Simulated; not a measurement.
**Charge state +1 of Se_In in In2Si2O7 (C2/m)**

Wanted: the geometry of Se_In at charge +1 in In2Si2O7 (C2/m), and the states that it brings. We take a cell of 44 host atoms with 1 In taken out and 1 Se put in.

Program: an electronic-structure code. Level of theory: plane-wave PAW DFT, r2SCAN; relaxation and single points of a defect supercell at fixed charge in a uniform background. Results are calculated unless marked as measured.

### Step 1. Starting point

The cell holds 44 atoms: 1 Se, 7 In, 8 Si and 28 O. Its edges and angles: a = 9.835 Å, b = 7.247 Å, c = 10.898 Å, α = 61.8°, β = 50.9°, γ = 77.7°. It derives from In2Si2O7 (space group C2/m). Nearest the centre at fractional (0.346, 0.654, 0.346): Se1 at 0.00 Å, O21 at 2.12 Å, O17 at 2.12 Å, O37 at 2.15 Å, O41 at 2.15 Å, O30 at 2.25 Å, O27 at 2.25 Å, In5 at 3.32 Å. The cell carries charge +1.

Screening for the image-charge correction: ε∞ = principal values (3.34, 3.49, 3.69), ε0 = principal values (8.26, 9.06, 11.71), computed on the host (DFPT, PBEsol).

The cell's shortest repeat is 7.2 Å.

### Step 2. Relaxation, r2SCAN

Random displacements of about 0.03 Å break the site symmetry at the start, so that the relaxation can reach a distorted minimum if there is one. Forces are taken at one point at (¼, ¼, ¼). The cell holds 1 electron fewer than the neutral one, with a uniform background that keeps it neutral on the whole.

Contents of qp1.relax/input.yaml:

```yaml
crystal:
  lattice:
    - [-1.04647659, 8.63339266, 4.59319761]
    - [5.60407151, 0.0, 4.59451601]
    - [6.6505481, 8.63339266, 0.0013184]
  atoms:
    - { symbol: In, position: [0.3461329, 0.6538671, 0.3461329] }
    - { symbol: In, position: [0.3461329, 0.6538671, 0.8461329] }
    - { symbol: In, position: [0.8461329, 0.1538671, 0.3461329] }
    - { symbol: In, position: [0.8461329, 0.1538671, 0.8461329] }
    - { symbol: In, position: [0.1538671, 0.8461329, 0.1538671] }
    - { symbol: In, position: [0.1538671, 0.8461329, 0.6538671] }
    - { symbol: In, position: [0.6538671, 0.3461329, 0.1538671] }
    - { symbol: In, position: [0.6538671, 0.3461329, 0.6538671] }
    - { symbol: Si, position: [0.09502598, 0.3151109, 0.40497402] }
    - { symbol: Si, position: [0.09502598, 0.3151109, 0.90497402] }
    - { symbol: Si, position: [0.59502598, 0.8151109, 0.40497402] }
    - { symbol: Si, position: [0.59502598, 0.8151109, 0.90497402] }
    - { symbol: Si, position: [0.40497402, 0.1848891, 0.09502598] }
    - { symbol: Si, position: [0.40497402, 0.1848891, 0.59502598] }
    - { symbol: Si, position: [0.90497402, 0.6848891, 0.09502598] }
    - { symbol: Si, position: [0.90497402, 0.6848891, 0.59502598] }
    - { symbol: O, position: [0.43024208, 0.35114031, 0.41398753] }
    - { symbol: O, position: [0.43024208, 0.35114031, 0.91398753] }
    - { symbol: O, position: [0.93024208, 0.85114031, 0.41398753] }
    - { symbol: O, position: [0.93024208, 0.85114031, 0.91398753] }
    - { symbol: O, position: [0.41398753, 0.80463008, 0.43024208] }
    - { symbol: O, position: [0.41398753, 0.80463008, 0.93024208] }
    - { symbol: O, position: [0.91398753, 0.30463008, 0.43024208] }
    - { symbol: O, position: [0.91398753, 0.30463008, 0.93024208] }
    - { symbol: O, position: [0.06975792, 0.14885969, 0.08601247] }
    - { symbol: O, position: [0.06975792, 0.14885969, 0.58601247] }
    - { symbol: O, position: [0.56975792, 0.64885969, 0.08601247] }
    - { symbol: O, position: [0.56975792, 0.64885969, 0.58601247] }
    - { symbol: O, position: [0.08601247, 0.69536992, 0.06975792] }
    - { symbol: O, position: [0.08601247, 0.69536992, 0.56975792] }
    - { symbol: O, position: [0.58601247, 0.19536992, 0.06975792] }
    - { symbol: O, position: [0.58601247, 0.19536992, 0.56975792] }
    - { symbol: O, position: [0.25, 0.25, 0.25] }
    - { symbol: O, position: [0.25, 0.25, 0.75] }
    - { symbol: O, position: [0.75, 0.75, 0.25] }
    - { symbol: O, position: [0.75, 0.75, 0.75] }
    - { symbol: O, position: [0.33623118, 0.94659595, 0.16376882] }
    - { symbol: O, position: [0.33623118, 0.94659595, 0.66376882] }
    - { symbol: O, position: [0.83623118, 0.44659595, 0.16376882] }
    - { symbol: O, position: [0.83623118, 0.44659595, 0.66376882] }
    - { symbol: O, position: [0.16376882, 0.55340405, 0.33623118] }
    - { symbol: O, position: [0.16376882, 0.55340405, 0.83623118] }
    - { symbol: O, position: [0.66376882, 0.05340405, 0.33623118] }
    - { symbol: O, position: [0.66376882, 0.05340405, 0.83623118] }
  supercell: [1, 1, 1]
  defects: [{ substitution: { at: 0, symbol: Se } }]
total_charge: 1
basis:
  ecutwfc: 500
  xc_grid: 2
hamiltonian:
  xc: r2scan
kpoints:
  mp_grid: { grid: [1, 1, 1], shift: [0.25, 0.25, 0.25] }
scf:
  occupations: { method: fixed }
  max_iter: 80
output:
  forces: true
  charged_corrections:
    epsilon: [[3.68, 0.0, 0.05], [0.0, 3.49, 0.0], [0.05, 0.0, 3.35]]
    static_epsilon: [[11.25, 0.0, -1.18], [0.0, 9.06, 0.0], [-1.18, 0.0, 8.72]]
relax:
  f_tol: 0.02
  max_steps: 80
  random_displacement: { amplitude: 0.03, seed: 2424 }
checkpoint:
  write: "../qp1.relax.run"
  compress: false
  write_wavefunctions: true
  write_every: 100000
```

On the command line:

```
$ dft run input.yaml --threads 2 --pin off --max-ram 3768MiB --backend cpu --events-out ev --progress --plain --runs-dir out
```

Numbers of over 12 decimals in the logs are rounded to 6 here.

The program printed:

```text
[... repeated set-up lines and file paths are left out, and long positions are rounded to six places ...]
Engine: dft, aarch64-unknown-linux-gnu
Pseudopotentials: kind: paw
Pseudopotential: Se, paw, valence charge 16, recommended cutoff 500 eV (meta_gga), Se.paw
Pseudopotential: In, paw, valence charge 13, recommended cutoff 500 eV (meta_gga), In.paw
Pseudopotential: Si, paw, valence charge 4, recommended cutoff 500 eV (meta_gga), Si.paw
Pseudopotential: O, paw, valence charge 6, recommended cutoff 500 eV (meta_gga), O.paw
Functional definition: r2SCAN
  parameter k0 = 0.174
  parameter k1 = 0.065
  parameter a1 = 4.9479
  exchange = r2scan_x(k0 = k0, k1 = k1, a1 = a1)
  correlation = r2scan_c
Crystal: 44 atoms, lattice volume = 527.477 Å³
Basis set: ecut = 500 eV, 13385 PW (Γ), exchange–correlation on 144×108×160 points (8 copies of the dense FFT grid, shifted against one another)
Bands: 197, of which v1, the nominal top of the filled ones, is band 153 counted from 1 (152 counted from 0)
Symmetry: 1 space group operations
k-points: 1
Non-local potential: Se, projectors of the file, l = 0: 2, l = 1: 2, l = 2: 3, l = 3: 1
Non-local potential: In, projectors of the file, l = 0: 2, l = 1: 2, l = 2: 2, l = 3: 2
Non-local potential: Si, projectors of the file, l = 0: 2, l = 1: 2, l = 2: 2
Non-local potential: O, projectors of the file, l = 0: 2, l = 1: 2, l = 2: 1
PAW form: soft (Blöchl's): semilocal exchange-correlation on the pseudo side does not see the compensation charge
PAW frozen core: Se, regenerated for the run's functional (the file was generated under x = pbe(κ = 0.804, μ = 0.219515), c = pbe(β = 0.066725))
PAW frozen core: In, regenerated for the run's functional (the file was generated under x = pbe(κ = 0.804, μ = 0.219515), c = pbe(β = 0.066725))
PAW frozen core: Si, regenerated for the run's functional (the file was generated under x = pbe(κ = 0.804, μ = 0.219515), c = pbe(β = 0.066725))
PAW frozen core: O, regenerated for the run's functional (the file was generated under x = pbe(κ = 0.804, μ = 0.219515), c = pbe(β = 0.066725))
PAW one-centre angular grid: Se, 590 points (default); XC on 160 Gauss nodes
PAW one-centre angular grid: In, 590 points (default); XC on 289 of its mesh's 2783 points in the sphere
PAW one-centre angular grid: Si, 302 points (default); XC on 160 Gauss nodes
PAW one-centre angular grid: O, 302 points (default); XC on 160 Gauss nodes
Initial density: superposition of atomic densities (neutral atoms scaled as one to the charged cell's electrons: chi_scale 0, normalization atom), corrected by the library's trained network
Initial wavefunctions: pseudopotential atomic-orbital guess
Functional: x = r2scan, c = r2scan; τ floored in thin density (d = 2e-4 eV/Å³)
SCF iter   1: F=—  HF=-65832.054209 eV  |F-HF|=—  |Δ(HF+E_count)|=         —  Δρ=1.71e-2  dr2=1.50e0  dr2_τ=2.93e0  ethr=1.77e-3  ⟨swp⟩=5.0  Hψ=638  notcnv=0  defer=42
preconditioner: auto → Resta (q_TF=auto, 2.492 Å⁻¹)  ε∞=3.5  [insulator: Δε(μ)=2.788 eV  Ē_g=17.715 eV  n_scr=138 (ndim 8)  ℏωp=27.8 eV  f_vac=0.055  ε∞_Penn≈3.5]
SCF iter   2: F=—  HF=-65832.677418 eV  |F-HF|=—  |Δ(HF+E_count)|=   6.23e-1  Δρ=7.45e-3  dr2=1.92e-1  dr2_τ=2.39e-2  ethr=4.89e-4  ⟨swp⟩=2.0  Hψ=339  notcnv=0  defer=42
SCF iter   3: F=—  HF=-65832.650669 eV  |F-HF|=—  |Δ(HF+E_count)|=   2.67e-2  Δρ=2.44e-3  dr2=2.47e-2  dr2_τ=2.48e-3  ethr=6.28e-5  ⟨swp⟩=2.0  Hψ=312  notcnv=0  defer=42
SCF iter   4: F=—  HF=-65832.647786 eV  |F-HF|=—  |Δ(HF+E_count)|=   2.88e-3  Δρ=8.12e-4  dr2=2.96e-3  dr2_τ=4.41e-4  ethr=8.08e-6  ⟨swp⟩=3.0  Hψ=314  notcnv=0  defer=42
SCF iter   5: F=—  HF=-65832.647875 eV  |F-HF|=—  |Δ(HF+E_count)|=   8.87e-5  Δρ=3.07e-4  dr2=3.90e-4  dr2_τ=6.16e-5  ethr=9.66e-7  ⟨swp⟩=2.0  Hψ=312  notcnv=0  defer=42
SCF iter   6: F=—  HF=-65832.647912 eV  |F-HF|=—  |Δ(HF+E_count)|=   3.68e-5  Δρ=1.02e-4  dr2=5.41e-5  dr2_τ=5.12e-6  ethr=1.28e-7  ⟨swp⟩=2.0  Hψ=299  notcnv=0  defer=42
SCF iter   7: F=—  HF=-65832.647931 eV  |F-HF|=—  |Δ(HF+E_count)|=   1.90e-5  Δρ=6.61e-5  dr2=2.09e-5  dr2_τ=2.82e-6  ethr=3.27e-9  ⟨swp⟩=4.0  Hψ=651  notcnv=0
SCF iter   8: F=-65832.647929 eV  HF=-65832.647929 eV  |F-HF|=2.21e-7  |Δ(HF+E_count)|=   1.94e-6  Δρ=1.40e-5  dr2=8.97e-7  dr2_τ=8.56e-8  ethr=3.27e-9  ⟨swp⟩=4.0  Hψ=579  notcnv=0
SCF 1 converged in 8 iterations: F = -65832.647929 eV  dr2 = 8.97e-7
  greatest PAW one-centre occupation: 1.000 electrons in one spin orbital (limit 2), on the Se atom at site 0 (counted from 0), in its partial waves of l = 2
relax step   1: F+E_penalty+E_count = -65832.64792918 eV  Δ(F+E_penalty+E_count) = +0.000e0 eV  max|allowed force component| = 3.512e0 eV/Å  Δτ_max = 0.0000 Å  (8 SCF iters, dr2 threshold 1.00e-5 eV, accepted)
[... the SCF cycles and remarks between the steps are left out from here to the last step ...]
relax step   2: F+E_penalty+E_count = -65833.45666627 eV  Δ(F+E_penalty+E_count) = -8.087e-1 eV  max|allowed force component| = 2.246e0 eV/Å  Δτ_max = 0.0720 Å  (6 SCF iters, dr2 threshold 1.00e-4 eV, accepted)
relax step   3: F+E_penalty+E_count = -65833.73831636 eV  Δ(F+E_penalty+E_count) = -2.817e-1 eV  max|allowed force component| = 6.984e-1 eV/Å  Δτ_max = 0.0629 Å  (6 SCF iters, dr2 threshold 1.00e-4 eV, accepted)
relax step   4: F+E_penalty+E_count = -65833.78011982 eV  Δ(F+E_penalty+E_count) = -4.180e-2 eV  max|allowed force component| = 6.354e-1 eV/Å  Δτ_max = 0.1298 Å  (7 SCF iters, dr2 threshold 4.72e-5 eV, accepted)
relax step   5: F+E_penalty+E_count = -65833.84942755 eV  Δ(F+E_penalty+E_count) = -6.931e-2 eV  max|allowed force component| = 3.488e-1 eV/Å  Δτ_max = 0.0668 Å  (6 SCF iters, dr2 threshold 3.90e-5 eV, accepted)
relax step   6: F+E_penalty+E_count = -65833.86916342 eV  Δ(F+E_penalty+E_count) = -1.974e-2 eV  max|allowed force component| = 1.834e-1 eV/Å  Δτ_max = 0.0174 Å  (5 SCF iters, dr2 threshold 3.66e-5 eV, accepted)
relax step   7: F+E_penalty+E_count = -65833.87620657 eV  Δ(F+E_penalty+E_count) = -7.043e-3 eV  max|allowed force component| = 6.894e-2 eV/Å  Δτ_max = 0.0185 Å  (5 SCF iters, dr2 threshold 9.29e-6 eV, accepted)
relax step   8: F+E_penalty+E_count = -65833.87838676 eV  Δ(F+E_penalty+E_count) = -2.180e-3 eV  max|allowed force component| = 5.274e-2 eV/Å  Δτ_max = 0.0109 Å  (6 SCF iters, dr2 threshold 6.72e-7 eV, accepted)
relax step   9: F+E_penalty+E_count = -65833.87917979 eV  Δ(F+E_penalty+E_count) = -7.930e-4 eV  max|allowed force component| = 3.521e-2 eV/Å  Δτ_max = 0.0069 Å  (7 SCF iters, accepted)
relax step  10: F+E_penalty+E_count = -65833.87965803 eV  Δ(F+E_penalty+E_count) = -4.782e-4 eV  max|allowed force component| = 3.042e-2 eV/Å  Δτ_max = 0.0046 Å  (5 SCF iters, dr2 threshold 5.53e-7 eV, accepted)
relax step  11: F+E_penalty+E_count = -65833.88001966 eV  Δ(F+E_penalty+E_count) = -3.616e-4 eV  max|allowed force component| = 2.258e-2 eV/Å  Δτ_max = 0.0059 Å  (5 SCF iters, dr2 threshold 4.12e-7 eV, accepted)
SCF iter   1: F=—  HF=-65833.879546 eV  |F-HF|=—  |Δ(HF+E_count)|=         —  Δρ=5.59e-4  dr2=1.52e-3  dr2_τ=8.21e-3  ethr=4.78e-6  ⟨swp⟩=5.0  Hψ=403  notcnv=0  defer=42
SCF iter   2: F=—  HF=-65833.879923 eV  |F-HF|=—  |Δ(HF+E_count)|=   3.77e-4  Δρ=2.96e-4  dr2=2.72e-4  dr2_τ=4.15e-5  ethr=4.96e-7  ⟨swp⟩=2.0  Hψ=355  notcnv=0  defer=42
SCF iter   3: F=—  HF=-65833.879887 eV  |F-HF|=—  |Δ(HF+E_count)|=   3.62e-5  Δρ=1.29e-4  dr2=7.14e-5  dr2_τ=5.59e-6  ethr=8.89e-8  ⟨swp⟩=2.0  Hψ=279  notcnv=0  defer=40
SCF iter   4: F=—  HF=-65833.880215 eV  |F-HF|=—  |Δ(HF+E_count)|=   3.29e-4  Δρ=3.22e-5  dr2=3.34e-6  dr2_τ=6.86e-7  ethr=2.33e-8  ⟨swp⟩=2.0  Hψ=279  notcnv=0  defer=40
SCF iter   5: F=—  HF=-65833.880217 eV  |F-HF|=—  |Δ(HF+E_count)|=   1.45e-6  Δρ=9.19e-6  dr2=3.48e-7  dr2_τ=4.42e-8  ethr=1.09e-9  ⟨swp⟩=2.0  Hψ=305  notcnv=0  defer=40
SCF iter   6: F=—  HF=-65833.880217 eV  |F-HF|=—  |Δ(HF+E_count)|=   1.74e-7  Δρ=5.53e-6  dr2=1.28e-7  dr2_τ=1.94e-8  ethr=3.27e-11  ⟨swp⟩=4.0  Hψ=629  notcnv=0
SCF iter   7: F=-65833.880217 eV  HF=-65833.880217 eV  |F-HF|=1.94e-9  |Δ(HF+E_count)|=   1.78e-8  Δρ=1.39e-6  dr2=7.41e-9  dr2_τ=6.92e-10  ethr=3.27e-11  ⟨swp⟩=4.0  Hψ=587  notcnv=0
SCF 12 converged in 7 iterations: F = -65833.880217 eV  dr2 = 7.41e-9
relax step  12: F+E_penalty+E_count = -65833.88021703 eV  Δ(F+E_penalty+E_count) = -1.974e-4 eV  max|allowed force component| = 1.666e-2 eV/Å  Δτ_max = 0.0056 Å  (7 SCF iters, accepted)
NSCF: frozen V_eff on 1 k-points
the band table was solved once a step of the walk had ended and its energy, with any forces and stress, was formed, with the checks that follow a solve (977 applications of the Hamiltonian). They found nothing against the state; [...]
iter 1 solved again at ethr=2.42e-12 eV; its pass at ethr=3.10e-3 eV (dr2=7.40e-9 eV) is discarded
SCF iter   1: F=—  HF=-65833.880217 eV  |F-HF|=—  |Δ(HF+E_count)|=         —  Δρ=1.39e-6  dr2=7.41e-9  dr2_τ=6.91e-10  ethr=2.42e-12  ⟨swp⟩=3.0  Hψ=701  notcnv=0
SCF iter   2: F=-65833.880217 eV  HF=-65833.880217 eV  |F-HF|=1.60e-9  |Δ(HF+E_count)|=   2.10e-9  Δρ=7.48e-7  dr2=2.42e-9  dr2_τ=2.10e-10  ethr=2.42e-12  ⟨swp⟩=3.0  Hψ=355  notcnv=0
SCF 13 converged in 2 iterations: F = -65833.880217 eV  dr2 = 2.42e-9
NSCF: frozen V_eff on 1 k-points
the band table was solved once a step of the walk had ended and its energy, with any forces and stress, was formed, with the checks that follow a solve (656 applications of the Hamiltonian). They found nothing against the state; [...]
SCF converged after 2 iterations
Free energy (F): -65833.880217 eV
Harris-Foulkes:  -65833.880217 eV  (|F-HF|=1.60e-9)
Internal energy: -65833.880217 eV  (E = F + TS)
E sigma→0 (E₀):  -65833.880217 eV
Fermi energy:    6.112385 eV
--- Per-component energies (eV) ---
  E_band       = -1097.220059
  E_kinetic    = 7170.014009
  E_local      = -21968.382537  (includes V_loc(G=0)·N_el)
  E_nonlocal   = 3535.754097
  E_hartree    = 8625.864722
  E_xc         = -3958.742333
  E_vxc        = -4198.621979  (∫ρ·V_xc dr)
  E_paw        = -39929.497868  (= ΣΔE_a)
  E_vpaw       = -3153.084131  (= ΣTr[D̂ρ^β])
  E_aug_tail   = 0.028919  (compensation charges beyond the density's cutoff)
  E_vtau       = 265.342281  (kinetic-family band-sum trace: ∫τ·v_τ [+ j·A + Jᵃ·Aᵃ] dr)
  E_ewald      = -19312.407467
  E_core_change = 3.488241  (= ΣΔE_core)
  E_smearing   = -0.000000  (= −TS)
  E_closure    = 0.000000  (closes the sum)
  E_deformation_potential = 15.196535  (in the stress; not in F)
  Σ components = -65833.880217   (vs F -65833.880217, Δ=0.00e0)
--- Forces (eV/Å), atoms counted from 1 ---
  atom   1  Se     0.00158103    -0.01435990     0.00810993
  atom   2  In    -0.00809940     0.00543178     0.00092326
  [... 2 atoms left out ...]
  atom   5  In     0.01065225     0.01602979     0.00047623
  [... 6 atoms left out ...]
  atom  12  Si    -0.00732503    -0.01668898     0.00435288
  [... 3 atoms left out ...]
  atom  16  Si    -0.00981432     0.01405166     0.00577381
  atom  17  O      0.00070654    -0.00257579     0.00277019
  [... 3 atoms left out ...]
  atom  21  O     -0.00163395     0.00312110     0.00032313
  [... 5 atoms left out ...]
  atom  27  O      0.01212185     0.00321309    -0.00341268
  [... 2 atoms left out ...]
  atom  30  O      0.00171142    -0.00700381    -0.00087816
  [... 6 atoms left out ...]
  atom  37  O     -0.00096795     0.00628729    -0.01116756
  [... 3 atoms left out ...]
  atom  41  O      0.00176882     0.00622526     0.00443256
  [... 3 atoms left out ...]
  max |Σ_I F_I| component: 1.04e-3 eV/Å
--- Charged-cell corrections in eV (Makov–Payne, q = +1.000 e, ε = [[11.250, 0.000, -1.180], [0.000, 9.060, 0.000], [-1.180, 0.000, 8.720]]) ---
  F (periodic)     = -65833.880217  (uncorrected; the corrections below are reported, never added to it)
  E_corr1          = +0.263914  (monopole, q²α_M/2ε̄L, of the cell on which ε is isotropic)
  F Makov-Payne    = -65833.616303  (F + E_corr1; no measured alignment; for a localised charge, not one spread in a band: unchecked)
  no potential alignment in this run, which stands beside a crystal: run the host's input off dft write-host-input, and read the two finished runs by dft place-levels (neither reads a slab, a wire or a sheet, whose cell leaves a vacuum)
--- Band table (eV) ---
  k-point 0: bands = ["-44.6586", "-44.6531", "-44.6484", "-44.6364", [... 189 left out ...] "17.9447", "18.0173", "18.0859", "18.2620"]
--- Relaxed structure (12 steps of the walk, 12 accepted, 0 SCFs on fresh bases) ---
  F+E_penalty+E_count = -65833.88021703 eV   max|allowed force component| = 1.666e-2 eV/Å
  atoms:
    - { symbol: Se, position: [0.339703, 0.660931, 0.331855] }
    - { symbol: In, position: [0.345195, 0.651643, 0.845578] }
    [... 2 atoms left out ...]
    - { symbol: In, position: [0.145159, 0.853407, 0.148915] }
    [... 6 atoms left out ...]
    - { symbol: Si, position: [0.592969, 0.816895, 0.905560] }
    [... 3 atoms left out ...]
    - { symbol: Si, position: [0.904381, 0.685381, 0.596665] }
    - { symbol: O, position: [0.424495, 0.348478, 0.411725] }
    [... 3 atoms left out ...]
    - { symbol: O, position: [0.414522, 0.816647, 0.424600] }
    [... 5 atoms left out ...]
    - { symbol: O, position: [0.548907, 0.649619, 0.101447] }
    [... 2 atoms left out ...]
    - { symbol: O, position: [0.096453, 0.700670, 0.554778] }
    [... 6 atoms left out ...]
    - { symbol: O, position: [0.329052, 0.933050, 0.176323] }
    [... 3 atoms left out ...]
    - { symbol: O, position: [0.180123, 0.560039, 0.326712] }
    [... 3 atoms left out ...]
```

Wall time 3.2 min (2 threads of Arm Neoverse V1, shared host); peak memory 1.2 GiB.

The steps of the relaxation:

```tsv
step	energy less that of the first step (eV)	largest force component (eV/Å)
1	0.0000	3.5120
2	-0.8087	2.2460
3	-1.0904	0.6984
4	-1.1322	0.6354
5	-1.2015	0.3488
6	-1.2212	0.1834
7	-1.2283	0.0689
8	-1.2305	0.0527
9	-1.2313	0.0352
10	-1.2317	0.0304
11	-1.2321	0.0226
12	-1.2323	0.0167
```

The atoms that moved most (Å, from the sites as typed, ahead of the random displacement, the mean shift of all atoms taken out):

```tsv
atom	dx	dy	dz	length
O36	0.007	0.216	-0.039	0.219
Se1	-0.054	-0.175	0.001	0.183
O27	0.124	-0.043	-0.095	0.161
O41	-0.048	0.063	0.103	0.130
O30	-0.086	-0.035	0.070	0.116
In5	0.012	-0.114	-0.009	0.115
O37	0.010	0.050	-0.097	0.110
O17	-0.029	-0.065	-0.041	0.082
```

The largest force component ends at 0.0167 eV/Å, within the tolerance of 0.02 eV/Å. The energy fell by 1.23 eV, counted from the randomly displaced start.

Neighbours of Se1 at the end:

```tsv
atom	distance (Å)
O41	1.908
O37	1.937
O27	2.038
O30	2.178
O17	2.197
O21	2.282
In5	3.260
Si12	3.274
Si9	3.300
Si13	3.327
```

(Continued in part 2 of 2.)

[Logs are printed without paths, hosts, clocks, repeated set-up lines and the standing remarks that a program may print on its own settings, such as how far it seeks lower states.]

[Hosts, paths, dates, database ids (printed as entryN), source tags and the programs' standing remarks are cut or masked in the printed files.]

[A defect's name tells the site on which it was built; relaxed atoms can leave that site.]

[For some hosts the program warned that the k-mesh of the response run may be too coarse for force constants and the static dielectric constant; such warnings are not shown here.]
